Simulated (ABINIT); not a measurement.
# BeSe (F-43m): G0W0 in ABINIT against the screening cutoff in the self-energy, part 2 of 2

Wanted: the cheapest screening cutoff in the self-energy that holds the gap of BeSe (F-43m).

ABINIT 10.8.3; PBE and many-body steps on it, plane waves. Known limits of the many-body steps: not at the basis limit; exchange with frozen shells missing; no spin-orbit coupling; coarse k mesh.

So far. Step 2 (Screening, 4×4×4 mesh, 83 bands, screening to 176.9 eV): Local fields lower ε∞ by 12 %. On a Γ-centred mesh this coarse the value itself is usually too large, while a short band sum pulls it down. Step 5 (2.3 Ha): The gap on the mesh goes from 2.54 eV to 4.11 eV, a correction of +1.57 eV.

The database entry behind the starting cell differs from later determinations by our own check (about 1.3 % short), so it need not match the best structure at ambient conditions.

### 6. 3.2 Ha

Level of this step: G0W0 on PBE, plane waves, norm-conserving pseudopotentials (ABINIT).

File run.abi:

```
acell 3*1.0 Angstrom
rprim 
  -0.000000000000 2.535000000000 2.535000000000
  2.535000000000 0.000000000000 2.535000000000
  2.535000000000 2.535000000000 -0.000000000000
ntypat 2
znucl 4 34
natom 2
typat 1 2
xred 
  0.000000000000 0.000000000000 0.000000000000
  0.250000000000 0.250000000000 0.250000000000
pp_dirpath "pseudos"
pseudos "Be.upf, Se.upf"
ecut 39
ngkpt 4 4 4
nshiftk 1
shiftk 0 0 0
kptopt 1
chksymbreak 0
istwfk *1
occopt 1
irdwfk 1
optdriver 4
nband 83
gwcalctyp 0
ecutsigx 39
symsigma 1
nkptgw 2
kptgw 
  0.0000000000 0.0000000000 0.0000000000
  0.5000000000 0.5000000000 0.0000000000
bdgw 
  8 14
  9 12
ecuteps 3.2
irdscr 1
ppmodel 1
indata_prefix "in"
outdata_prefix "out"
tmpdata_prefix "tmp"
```

Started as:

```bash
OMP_NUM_THREADS=1 mpirun -n 4 abinit run.abi > log
```

The log of the run:

```text
.Version 10.8.3 of ABINIT. v10.8.2 released Aug 2026.

 Symmetries : space group F-4 3 m (#216); Bravais cF (face-center cubic)
[... echo of the input left out ...]
== DATASET  1 ==================================================================
-   mpi_nproc: 4, omp_nthreads: 1 (-1 if OMP is not activated)

--- !DatasetInfo
iteration_state: {dtset: 1, }
dimensions: {natom: 2, nkpt: 8, mband: 83, nsppol: 1, nspinor: 1, nspden: 1, mpw: 2637, }
cutoff_energies: {ecut:  39.0, pawecutdg:  -1.0, }
[...]
Band     E0 <VxcDFT>   SigX SigC(E0)      Z dSigC/dE  Sig(E)    E-E0       E
[...]
11   6.631  -9.438  -5.262  -3.861   0.829  -0.207  -9.176   0.262   6.893
       12   8.295 -10.266  -5.601  -4.028   0.824  -0.214  -9.741   0.525   8.819

== END DATASET(S) ==============================================================
================================================================================

 -outvars: echo values of variables after computation  --------
           etotal      0.0000000000E+00
            nband          83
             nkpt           8
          spgroup         216
 [... the other variables as echoed above ...]

 Calculation completed.
```

Elapsed: 4.8 s, on 4 MPI ranks of Arm Neoverse N1, shared host; peak memory 0.52 GiB.

This step gave:

```
G0W0 gap on the points computed              : 4.231 eV
starting gap on the mesh                     : 2.536 eV
k of the valence top                         : 0, 0, 0
k of the conduction bottom                   : 0.5, 0.5, 0
least direct G0W0 gap on the computed points : 6.399 eV
```

Against the run before, the gap moves by +0.120 eV.

### 7. 4.9 Ha

Edit run.abi of step 6 so:

```diff
@@ -35,3 +35,3 @@
   9 12
-ecuteps 3.2
+ecuteps 4.9
 irdscr 1
```

The log of the run:

```text
.Version 10.8.3 of ABINIT. v10.8.2 released Aug 2026.

 Symmetries : space group F-4 3 m (#216); Bravais cF (face-center cubic)
[... echo of the input left out ...]
== DATASET  1 ==================================================================
-   mpi_nproc: 4, omp_nthreads: 1 (-1 if OMP is not activated)

--- !DatasetInfo
iteration_state: {dtset: 1, }
dimensions: {natom: 2, nkpt: 8, mband: 83, nsppol: 1, nspinor: 1, nspden: 1, mpw: 2637, }
cutoff_energies: {ecut:  39.0, pawecutdg:  -1.0, }
[...]
Band     E0 <VxcDFT>   SigX SigC(E0)      Z dSigC/dE  Sig(E)    E-E0       E
[...]
11   6.631  -9.438  -5.262  -3.852   0.828  -0.207  -9.169   0.269   6.900
       12   8.295 -10.266  -5.601  -4.036   0.823  -0.215  -9.748   0.519   8.813

== END DATASET(S) ==============================================================
================================================================================

 -outvars: echo values of variables after computation  --------
           etotal      0.0000000000E+00
            nband          83
             nkpt           8
          spgroup         216
 [... the other variables as echoed above ...]

 Calculation completed.
```

Elapsed: 6.4 s, on 4 MPI ranks; peak memory 0.53 GiB; 25 s of CPU time.

Numbers from this step:

```
G0W0 gap on the points computed              : 4.303 eV
starting gap on the mesh                     : 2.536 eV
k of the valence top                         : 0, 0, 0
k of the conduction bottom                   : 0.5, 0.5, 0
least direct G0W0 gap on the computed points : 6.453 eV
```

Against the run before, the gap moves by +0.072 eV.

### 8. 6.5 Ha

Edit run.abi of step 7 so:

```diff
@@ -35,3 +35,3 @@
   9 12
-ecuteps 4.9
+ecuteps 6.5
 irdscr 1
```

The log of the run:

```text
.Version 10.8.3 of ABINIT. v10.8.2 released Aug 2026.

 Symmetries : space group F-4 3 m (#216); Bravais cF (face-center cubic)
[... echo of the input left out ...]
== DATASET  1 ==================================================================
-   mpi_nproc: 4, omp_nthreads: 1 (-1 if OMP is not activated)

--- !DatasetInfo
iteration_state: {dtset: 1, }
dimensions: {natom: 2, nkpt: 8, mband: 83, nsppol: 1, nspinor: 1, nspden: 1, mpw: 2637, }
cutoff_energies: {ecut:  39.0, pawecutdg:  -1.0, }
[...]
Band     E0 <VxcDFT>   SigX SigC(E0)      Z dSigC/dE  Sig(E)    E-E0       E
[...]
11   6.631  -9.438  -5.262  -3.849   0.828  -0.207  -9.167   0.271   6.902
       12   8.295 -10.266  -5.601  -4.035   0.823  -0.215  -9.747   0.519   8.814

== END DATASET(S) ==============================================================
================================================================================

 -outvars: echo values of variables after computation  --------
           etotal      0.0000000000E+00
            nband          83
             nkpt           8
          spgroup         216
 [... the other variables as echoed above ...]

 Calculation completed.
```

Wall time 9.6 s (4 MPI ranks); peak memory 0.58 GiB.

Numbers from this step:

* G0W0 gap on the points computed: 4.326 eV
* starting gap on the mesh: 2.536 eV
* k of the valence top: 0, 0, 0
* k of the conduction bottom: 0.5, 0.5, 0
* least direct G0W0 gap on the computed points: 6.469 eV

Against the run before, the gap moves by +0.023 eV.

### 9. Side by side

Times are wall times on 4 MPI ranks of Arm Neoverse N1, shared host, good to a factor of about two. A run's time includes the screening step that it read.

| run | mesh | bands | screening cutoff (eV) | DFT gap (eV) | gap on the mesh (eV) | direct (eV) | ε∞ used | time |
| --- | --- | --- | --- | --- | --- | --- | --- | --- |
| 0.7 Ha | 4×4×4 | 83 | 19 | 2.536 | 4.362 | 6.510 | 6.94 | 34 s |
| 1.3 Ha | 4×4×4 | 83 | 35.4 | 2.536 | 4.115 | 6.254 | 6.94 | 34 s |
| 2.3 Ha | 4×4×4 | 83 | 62.6 | 2.536 | 4.111 | 6.270 | 6.94 | 34 s |
| 3.2 Ha | 4×4×4 | 83 | 87.1 | 2.536 | 4.231 | 6.399 | 6.94 | 35 s |
| 4.9 Ha | 4×4×4 | 83 | 133.3 | 2.536 | 4.303 | 6.453 | 6.94 | 36 s |
| 6.5 Ha | 4×4×4 | 83 | 176.9 | 2.536 | 4.326 | 6.469 | 6.94 | 40 s |

### 10. What came out

| Item | Value |
| --- | --- |
| 0.7 Ha | 4.362 eV |
| 1.3 Ha | 4.115 eV |
| 2.3 Ha | 4.111 eV |
| 3.2 Ha | 4.231 eV |
| 4.9 Ha | 4.303 eV |
| 6.5 Ha | 4.326 eV |
| known limits | not at the basis limit; exchange with frozen shells missing; no spin-orbit coupling; coarse k mesh |

**Reading.** The setting moved: screening cutoff in the self-energy. From 0.7 Ha to 6.5 Ha the gap moves by −0.04 eV, not steadily: it passes through 4.11 eV. The last step still moves it by +0.023 eV. Bands and screening cutoff are coupled, so a series along one setting does not show full convergence. Bands and cutoff are finite, so the gap is not at the basis limit. The miss can reach some tenths of an eV and take either sign; the mesh is an error of its own. In the G0W0 runs levels were corrected at 2 k points alone, so a gap called «on the mesh» is the least over those, and an edge elsewhere would be missed. The 4×4×4 mesh is coarse for this cell, which bears on the long-range parts of exchange and screening. The norm-conserving file of at least one element keeps a d shell over frozen s and p shells of the same row. Exchange with those shells is missing from the self-energy, an error of 0.3 to 0.9 eV in cases checked, whose sign depends on which edge lies on those atoms. The many-body steps are scalar-relativistic: spin-orbit coupling is not in them.

[Paths, hosts, dates, memory and timing lines, banners, echoed tables and standing remarks are left out of the program output.]

[Logs are printed without paths, hosts, clocks, repeated set-up lines and the standing remarks that a program may print on its own settings, such as how far it seeks lower states.]

[Runs of the session that timed out or met a known fault of the program may be left out.]

[Hosts, paths, dates, database ids (printed as entryN), source tags and the programs' standing remarks are cut or masked in the printed files.]

[G0W0 gaps are taken among the corrected bands and points alone; a level outside them can change the order at an edge.]

[Where the unnamed code stands beside ABINIT at settings called matched, ABINIT's density can come from a denser mesh and the files from another edition; pairs whose starting gaps differed by over 0.03 eV were left out, so agreement reads better than it is.]
